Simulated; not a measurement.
# Cl_As in BAs (F-43m), charge +2

Aim: the structure, spin and electronic states of Cl_As in BAs (F-43m) with charge +2. The model is a cell of 64 host atoms with 1 As taken out and 1 Cl put in.

Main program and level: unnamed code; plane-wave PAW DFT, PBE; relaxation and single points of a defect supercell at fixed charge in a uniform background.

**1. Set-up**

The cell holds 64 atoms: 32 B, 31 As and 1 Cl. Cell: a = 9.619 Å, b = 9.619 Å, c = 9.619 Å, α = 90.0°, β = 90.0°, γ = 90.0°. It derives from BAs (space group F-43m). Nearest the centre at fractional (0.375, 0.375, 0.375): Cl8 at 0.00 Å, B12 at 2.08 Å, B19 at 2.08 Å, B34 at 2.08 Å, B57 at 2.08 Å, As7 at 3.40 Å, As6 at 3.40 Å, As5 at 3.40 Å. The cell carries charge +2.

Coordinates:

```xyz
64
Lattice="9.6186 0.0000 0.0000 0.0000 0.0000 -9.6186 0.0000 9.6186 0.0000" Properties=species:S:1:pos:R:3 pbc="T T T"
B     0.0000    0.0000    0.0000
B     0.0000    2.4047   -2.4047
B     2.4047    2.4047    0.0000
B     2.4047    0.0000   -2.4047
As    1.2023    3.6070   -1.2023
As    1.2023    1.2023   -3.6070
As    3.6070    1.2023   -1.2023
Cl    3.6070    3.6070   -3.6070
B     0.0000    4.8093    0.0000
B     0.0000    7.2140   -2.4047
B     2.4047    7.2140    0.0000
B     2.4047    4.8093   -2.4047
As    1.2023    8.4163   -1.2023
As    1.2023    6.0116   -3.6070
As    3.6070    6.0116   -1.2023
As    3.6070    8.4163   -3.6070
B     0.0000    0.0000   -4.8093
B     0.0000    2.4047   -7.2140
B     2.4047    2.4047   -4.8093
B     2.4047    0.0000   -7.2140
As    1.2023    3.6070   -6.0116
As    1.2023    1.2023   -8.4163
As    3.6070    1.2023   -6.0116
As    3.6070    3.6070   -8.4163
B     0.0000    4.8093   -4.8093
B     0.0000    7.2140   -7.2140
B     2.4047    7.2140   -4.8093
B     2.4047    4.8093   -7.2140
As    1.2023    8.4163   -6.0116
As    1.2023    6.0116   -8.4163
As    3.6070    6.0116   -6.0116
As    3.6070    8.4163   -8.4163
B     4.8093    0.0000    0.0000
B     4.8093    2.4047   -2.4047
B     7.2140    2.4047    0.0000
B     7.2140    0.0000   -2.4047
As    6.0116    3.6070   -1.2023
As    6.0116    1.2023   -3.6070
As    8.4163    1.2023   -1.2023
As    8.4163    3.6070   -3.6070
B     4.8093    4.8093    0.0000
B     4.8093    7.2140   -2.4047
B     7.2140    7.2140    0.0000
B     7.2140    4.8093   -2.4047
As    6.0116    8.4163   -1.2023
As    6.0116    6.0116   -3.6070
As    8.4163    6.0116   -1.2023
As    8.4163    8.4163   -3.6070
B     4.8093    0.0000   -4.8093
B     4.8093    2.4047   -7.2140
B     7.2140    2.4047   -4.8093
B     7.2140    0.0000   -7.2140
As    6.0116    3.6070   -6.0116
As    6.0116    1.2023   -8.4163
As    8.4163    1.2023   -6.0116
As    8.4163    3.6070   -8.4163
B     4.8093    4.8093   -4.8093
B     4.8093    7.2140   -7.2140
B     7.2140    7.2140   -4.8093
B     7.2140    4.8093   -7.2140
As    6.0116    8.4163   -6.0116
As    6.0116    6.0116   -8.4163
As    8.4163    6.0116   -6.0116
As    8.4163    8.4163   -8.4163
```

Screening for the image-charge correction: ε∞ = 9.86, ε0 = 9.94, computed on the host (DFPT, PBE).

The cell's shortest repeat is 9.6 Å.

**2. Relaxing the atoms, PBE**

Random displacements of about 0.03 Å break the site symmetry at the start, so that the relaxation can reach a distorted minimum if there is one. Forces are taken at the zone centre alone. The cell holds 2 electrons fewer than the neutral one, with a uniform background that keeps it neutral on the whole.

Input file qp2.relax_smeared/input.yaml:

```yaml
crystal:
  lattice:
    - [4.80930556, 0.0, 0.0]
    - [0.0, 0.0, -4.80930556]
    - [0.0, 4.80930556, 0.0]
  atoms:
    - { symbol: B, position: [0.0, 0.0, 0.0] }
    - { symbol: B, position: [0.0, 0.5, 0.5] }
    - { symbol: B, position: [0.5, 0.0, 0.5] }
    - { symbol: B, position: [0.5, 0.5, 0.0] }
    - { symbol: As, position: [0.25, 0.25, 0.75] }
    - { symbol: As, position: [0.25, 0.75, 0.25] }
    - { symbol: As, position: [0.75, 0.25, 0.25] }
    - { symbol: As, position: [0.75, 0.75, 0.75] }
  supercell: [2, 2, 2]
  defects: [{ substitution: { at: 7, symbol: Cl } }]
total_charge: 2
basis:
  ecutwfc: 420
  xc_grid: 2
hamiltonian:
  xc: pbe
  pseudopotentials: { kind: paw, paw: { folder: soft_1 } }
kpoints:
  mp_grid: { grid: [1, 1, 1] }
scf:
  occupations: { method: fermi_dirac, width: 0.01 }
  max_iter: 80
output:
  forces: true
  charged_corrections: { epsilon: 9.86, static_epsilon: 9.94 }
relax:
  f_tol: 0.008
  max_steps: 80
  random_displacement: { amplitude: 0.03, seed: 5 }
checkpoint:
  write: "../qp2.relax_smeared.run"
  compress: false
  write_wavefunctions: true
  write_every: 100000
```

Run with:

```
> dft run input.yaml --threads 4 --pin off --max-ram 7536MiB --backend cpu --events-out ev --progress --plain --runs-dir out
```

Numbers of over 12 decimals in the logs are rounded to 6 here.

The program printed:

```text
[... repeated set-up lines and file paths are left out, and long positions are rounded to six places ...]
Engine: dft, aarch64-unknown-linux-gnu
Pseudopotentials: kind: paw
Pseudopotential: B, paw, valence charge 3, recommended cutoff 420 eV (normal), soft_1/B.paw
Pseudopotential: As, paw, valence charge 15, recommended cutoff 420 eV (normal), soft_1/As.paw
Pseudopotential: Cl, paw, valence charge 7, recommended cutoff 420 eV (normal), soft_1/Cl.paw
Functional definition: PBE
  parameter kappa = 0.804
  parameter beta = 0.066725
  exchange = pbe_x(kappa = kappa, mu = beta*pi^2/3)
  correlation = pbe_c(beta = beta)
Crystal: 64 atoms, lattice volume = 889.892 Å³
Basis set: ecut = 420 eV, 17365 PW (Γ), exchange–correlation on 144×144×144 points (8 copies of the dense FFT grid, shifted against one another)
Bands: 347, of which v1, the nominal top of the filled ones, is band 283 counted from 1 (282 counted from 0)
Symmetry: 1 space group operations
k-points: 1
Non-local potential: B, projectors of the file, l = 0: 2, l = 1: 2, l = 2: 1
Non-local potential: As, projectors of the file, l = 0: 2, l = 1: 2, l = 2: 3, l = 3: 1
Non-local potential: Cl, projectors of the file, l = 0: 2, l = 1: 2, l = 2: 1
PAW form: soft (Blöchl's): semilocal exchange-correlation on the pseudo side does not see the compensation charge
PAW one-centre angular grid: B, 110 points (default); XC on 64 Gauss nodes
PAW one-centre angular grid: As, 590 points (default); XC on 64 Gauss nodes
PAW one-centre angular grid: Cl, 110 points (default); XC on 64 Gauss nodes
Initial density: superposition of atomic densities (chi_scale 0.1, normalization cell, long waves kept (reshape's long-wave potential 0.42 eV rms))
Initial wavefunctions: pseudopotential atomic-orbital guess
Functional: x = pbe(κ = 0.804, μ = 0.219515), c = pbe(β = 0.066725)
SCF iter   1: F=—  HF=-156651.357545 eV  |F-HF|=—  |Δ(HF+E_count)|=         —  Δρ=8.15e-2  dr2=1.14e2  ethr=3.10e-3  ⟨swp⟩=5.0  Hψ=1218  notcnv=0  defer=21
preconditioner: auto → Resta (q_TF=auto, 2.530 Å⁻¹)  ε∞=4.6  [insulator: Δε(μ)=1.702 eV  Ē_g=10.456 eV  σ=0.010 eV  W_gap=1.00  n_scr=250 (ndim 8)  ℏωp=19.9 eV  f_vac=0.000  D(μ)=0.00/eV (n_scr^D=0)  ε∞_Penn≈4.6]
SCF iter   2: F=—  HF=-156625.741292 eV  |F-HF|=—  |Δ(HF+E_count)|=    2.56e1  Δρ=3.67e-2  dr2=1.74e1  ethr=3.10e-3  ⟨swp⟩=4.0  Hψ=546  notcnv=0  defer=58
SCF iter   3: F=—  HF=-156621.265573 eV  |F-HF|=—  |Δ(HF+E_count)|=    4.48e0  Δρ=1.22e-2  dr2=1.65e0  ethr=3.08e-3  ⟨swp⟩=4.0  Hψ=507  notcnv=0  defer=60
SCF iter   4: F=—  HF=-156621.062329 eV  |F-HF|=—  |Δ(HF+E_count)|=   2.03e-1  Δρ=2.74e-3  dr2=9.84e-2  ethr=2.92e-4  ⟨swp⟩=4.0  Hψ=581  notcnv=0  defer=60
SCF iter   5: F=—  HF=-156621.028897 eV  |F-HF|=—  |Δ(HF+E_count)|=   3.34e-2  Δρ=1.40e-3  dr2=1.40e-2  ethr=1.74e-5  ⟨swp⟩=4.0  Hψ=581  notcnv=0  defer=60
SCF iter   6: F=—  HF=-156621.048628 eV  |F-HF|=—  |Δ(HF+E_count)|=   1.97e-2  Δρ=4.40e-4  dr2=1.63e-3  ethr=2.47e-6  ⟨swp⟩=3.0  Hψ=578  notcnv=0  defer=60
SCF iter   7: F=—  HF=-156621.050325 eV  |F-HF|=—  |Δ(HF+E_count)|=   1.70e-3  Δρ=9.60e-5  dr2=5.73e-5  ethr=2.89e-7  ⟨swp⟩=2.0  Hψ=574  notcnv=0  defer=60
SCF iter   8: F=—  HF=-156621.050147 eV  |F-HF|=—  |Δ(HF+E_count)|=   1.78e-4  Δρ=2.62e-5  dr2=7.64e-6  ethr=1.01e-8  ⟨swp⟩=2.0  Hψ=606  notcnv=0  defer=60
SCF iter   9: F=-156621.050156 eV  HF=-156621.050157 eV  |F-HF|=2.04e-7  |Δ(HF+E_count)|=   9.76e-6  Δρ=6.50e-6  dr2=6.01e-7  ethr=2.83e-10  ⟨swp⟩=5.0  Hψ=1283  notcnv=0
SCF 1 converged in 9 iterations: F = -156621.050156 eV  dr2 = 6.01e-7
  greatest PAW one-centre occupation: 0.999 electrons in one spin orbital (limit 2), on the As atom at site 13 (counted from 0), in its partial waves of l = 2
relax step   1: F+E_penalty+E_count = -156621.05015633 eV  Δ(F+E_penalty+E_count) = +0.000e0 eV  max|allowed force component| = 1.428e0 eV/Å  Δτ_max = 0.0000 Å  (9 SCF iters, dr2 threshold 1.60e-6 eV, accepted)
[... the SCF cycles and remarks between the steps are left out from here to the last step ...]
relax step   2: F+E_penalty+E_count = -156621.89683959 eV  Δ(F+E_penalty+E_count) = -8.467e-1 eV  max|allowed force component| = 7.677e-1 eV/Å  Δτ_max = 0.1164 Å  (5 SCF iters, dr2 threshold 1.00e-4 eV, accepted)
relax step   3: F+E_penalty+E_count = -156622.42346382 eV  Δ(F+E_penalty+E_count) = -5.266e-1 eV  max|allowed force component| = 2.106e-1 eV/Å  Δτ_max = 0.2000 Å  (6 SCF iters, dr2 threshold 3.68e-5 eV, accepted)
relax step   4: F+E_penalty+E_count = -156622.45755029 eV  Δ(F+E_penalty+E_count) = -3.409e-2 eV  max|allowed force component| = 2.767e-1 eV/Å  Δτ_max = 0.1109 Å  (6 SCF iters, dr2 threshold 3.34e-6 eV, accepted)
relax step   5: F+E_penalty+E_count = -156622.50586018 eV  Δ(F+E_penalty+E_count) = -4.831e-2 eV  max|allowed force component| = 3.621e-1 eV/Å  Δτ_max = 0.0620 Å  (5 SCF iters, dr2 threshold 5.76e-6 eV, accepted)
relax step   6: F+E_penalty+E_count = -156622.60876562 eV  Δ(F+E_penalty+E_count) = -1.029e-1 eV  max|allowed force component| = 1.242e-1 eV/Å  Δτ_max = 0.1659 Å  (6 SCF iters, dr2 threshold 1.00e-4 eV, accepted)
relax step   7: F+E_penalty+E_count = -156622.62036874 eV  Δ(F+E_penalty+E_count) = -1.160e-2 eV  max|allowed force component| = 6.329e-2 eV/Å  Δτ_max = 0.0565 Å  (6 SCF iters, dr2 threshold 1.82e-6 eV, accepted)
relax step   8: F+E_penalty+E_count = -156622.62331505 eV  Δ(F+E_penalty+E_count) = -2.946e-3 eV  max|allowed force component| = 2.854e-2 eV/Å  Δτ_max = 0.0142 Å  (6 SCF iters, dr2 threshold 4.71e-7 eV, accepted)
relax step   9: F+E_penalty+E_count = -156622.62355938 eV  Δ(F+E_penalty+E_count) = -2.443e-4 eV  max|allowed force component| = 4.676e-3 eV/Å  Δτ_max = 0.0040 Å  (5 SCF iters, dr2 threshold 1.66e-7 eV, accepted)
iter 1 solved again at ethr=8.92e-12 eV; its pass at ethr=3.10e-3 eV (dr2=5.05e-8 eV) is discarded
SCF iter   1: F=—  HF=-156622.624364 eV  |F-HF|=—  |Δ(HF+E_count)|=         —  Δρ=1.86e-6  dr2=5.02e-8  ethr=8.92e-12  ⟨swp⟩=1.0  Hψ=966  notcnv=0  defer=55
SCF iter   2: F=—  HF=-156622.623559 eV  |F-HF|=—  |Δ(HF+E_count)|=   8.05e-4  Δρ=1.17e-6  dr2=1.59e-8  ethr=8.87e-12  ⟨swp⟩=4.0  Hψ=948  notcnv=0
SCF iter   3: F=-156622.623559 eV  HF=-156622.623559 eV  |F-HF|=9.90e-10  |Δ(HF+E_count)|=   8.18e-9  Δρ=5.68e-7  dr2=5.04e-9  ethr=2.81e-12  ⟨swp⟩=2.0  Hψ=926  notcnv=0
SCF 10 converged in 3 iterations: F = -156622.623559 eV  dr2 = 5.04e-9
relax step  10: F+E_penalty+E_count = -156622.62355940 eV  Δ(F+E_penalty+E_count) = -1.839e-8 eV  max|allowed force component| = 4.659e-3 eV/Å  Δτ_max = 0.0000 Å  (3 SCF iters, accepted)
NSCF: frozen V_eff on 1 k-points
the band table was solved once a step of the walk had ended and its energy, with any forces and stress, was formed, with the checks that follow a solve (1271 applications of the Hamiltonian). They found nothing against the state; [...]
SCF converged after 3 iterations
Free energy (F): -156622.623559 eV
Harris-Foulkes:  -156622.623559 eV  (|F-HF|=9.90e-10)
Internal energy: -156622.623559 eV  (E = F + TS)
E sigma→0 (E₀):  -156622.623559 eV
Fermi energy:    10.383789 eV
--- Per-component energies (eV) ---
  E_band       = -6917.487914
  E_kinetic    = 4719.221248
  E_local      = -62284.228482  (includes V_loc(G=0)·N_el)
  E_nonlocal   = -11876.011355
  E_hartree    = 34871.258289
  E_xc         = -3314.865648
  E_vxc        = -3608.692649  (∫ρ·V_xc dr)
  E_paw        = -65603.136838  (= ΣΔE_a)
  E_vpaw       = -3610.292974  (= ΣTr[D̂ρ^β])
  E_aug_tail   = -0.000040  (compensation charges beyond the density's cutoff)
  E_ewald      = -53134.860733
  E_smearing   = -0.000000  (= −TS)
  E_closure    = -0.000000  (closes the sum)
  E_deformation_potential = 32.985875  (in the stress; not in F)
  Σ components = -156622.623559   (vs F -156622.623559, Δ=0.00e0)
--- Forces (eV/Å), atoms counted from 1 ---
  atom   1  B     -0.00020608     0.00270306    -0.00103367
  atom   2  B     -0.00074024    -0.00015535     0.00083247
  [... 2 atoms left out ...]
  atom   5  As     0.00185769     0.00141017    -0.00229207
  atom   6  As    -0.00145071    -0.00120121    -0.00119513
  atom   7  As     0.00206394    -0.00230951     0.00068590
  atom   8  Cl     0.00145260     0.00409019     0.00093096
  [... 3 atoms left out ...]
  atom  12  B      0.00002550    -0.00213597    -0.00274852
  [... 6 atoms left out ...]
  atom  19  B      0.00327064     0.00248884    -0.00070666
  [... 1 atom left out ...]
  atom  21  As    -0.00096250    -0.00183250    -0.00062692
  [... 1 atom left out ...]
  atom  23  As    -0.00036414    -0.00115994     0.00031704
  [... 10 atoms left out ...]
  atom  34  B     -0.00000678     0.00465922    -0.00287181
  [... 22 atoms left out ...]
  atom  57  B     -0.00413508    -0.00211277     0.00220397
  [... 7 atoms left out ...]
  max |Σ_I F_I| component: 1.54e-5 eV/Å
--- Charged-cell corrections in eV (Makov–Payne, q = +2.000 e, ε = 9.940) ---
  F (periodic)     = -156622.623559  (uncorrected; the corrections below are reported, never added to it)
  E_corr1          = +0.854649  (monopole, q²α_M/2εL)
  F Makov-Payne    = -156621.768910  (F + E_corr1; no measured alignment; for a localised charge, not one spread in a band: unchecked)
  no potential alignment in this run, which stands beside a crystal: run the host's input off dft write-host-input, and read the two finished runs by dft place-levels (neither reads a slab, a wire or a sheet, whose cell leaves a vacuum)
--- Band table (eV) ---
  k-point 0: bands = ["-25.5782", "-25.5765", "-25.5754", "-25.5737", [... 339 left out ...] "16.2166", "16.2852", "16.2996", "16.3764"]
--- Relaxed structure (10 steps of the walk, 10 accepted, 0 SCFs on fresh bases) ---
  F+E_penalty+E_count = -156622.62355940 eV   max|allowed force component| = 4.659e-3 eV/Å
  atoms:
    - { symbol: B, position: [0.000639, 0.000833, -0.000796] }
    - { symbol: B, position: [-0.000290, 0.251365, 0.250382] }
    [... 2 atoms left out ...]
    - { symbol: As, position: [0.127192, 0.127391, 0.372841] }
    - { symbol: As, position: [0.123917, 0.373519, 0.122912] }
    - { symbol: As, position: [0.373316, 0.124115, 0.122917] }
    - { symbol: Cl, position: [0.375077, 0.375376, 0.410351] }
    [... 3 atoms left out ...]
    - { symbol: B, position: [0.245613, 0.245812, 0.513326] }
    [... 6 atoms left out ...]
    - { symbol: B, position: [0.225032, 0.525354, 0.223759] }
    [... 1 atom left out ...]
    - { symbol: As, position: [0.122814, 0.627601, 0.374780] }
    [... 1 atom left out ...]
    - { symbol: As, position: [0.376870, 0.626507, 0.122910] }
    [... 10 atoms left out ...]
    - { symbol: B, position: [0.525177, 0.225217, 0.223718] }
    [... 22 atoms left out ...]
    - { symbol: B, position: [0.504647, 0.504852, 0.513350] }
    [... 7 atoms left out ...]
```

Run time: 70 s. Hardware: 4 threads of Arm Neoverse V1, shared host; peak memory 1.3 GiB.

Relaxation path:

```csv
step,energy less that of the first step (eV),largest force component (eV/Å)
1,0.0000,1.4279
2,-0.8467,0.7677
3,-1.3733,0.2106
4,-1.4074,0.2767
5,-1.4557,0.3621
6,-1.5586,0.1242
7,-1.5702,0.0633
8,-1.5732,0.0285
9,-1.5734,0.0047
10,-1.5734,0.0047
```

The atoms that moved most (Å, from the sites as typed, ahead of the random displacement, the mean shift of all atoms taken out):

```csv
atom,dx,dy,dz,length
B34,0.241,-0.253,0.241,0.425
B19,-0.241,-0.253,-0.241,0.424
Cl8,0.000,0.340,-0.001,0.340
B57,0.044,0.128,-0.044,0.142
B12,-0.043,0.128,0.043,0.142
As31,-0.016,0.037,-0.029,0.050
As46,0.029,0.036,0.016,0.049
As14,-0.029,0.036,-0.016,0.049
```

The largest force component ends at 0.0047 eV/Å, within the tolerance of 0.008 eV/Å. The energy fell by 1.57 eV, counted from the randomly displaced start.

Neighbours of Cl8 at the end:

```csv
atom,distance (Å)
B12,2.021
B57,2.021
B19,2.718
B34,2.719
As14,3.215
As31,3.215
As46,3.216
As15,3.216
```

[end of part 1 of 2]

[Logs are printed without paths, hosts, clocks, repeated set-up lines and the standing remarks that a program may print on its own settings, such as how far it seeks lower states.]

[Hosts, paths, dates, database ids (printed as entryN), source tags and the programs' standing remarks are cut or masked in the printed files.]

[A defect's name tells the site on which it was built; relaxed atoms can leave that site.]

[For some hosts the program warned that the k-mesh of the response run may be too coarse for force constants and the static dielectric constant; such warnings are not shown here.]
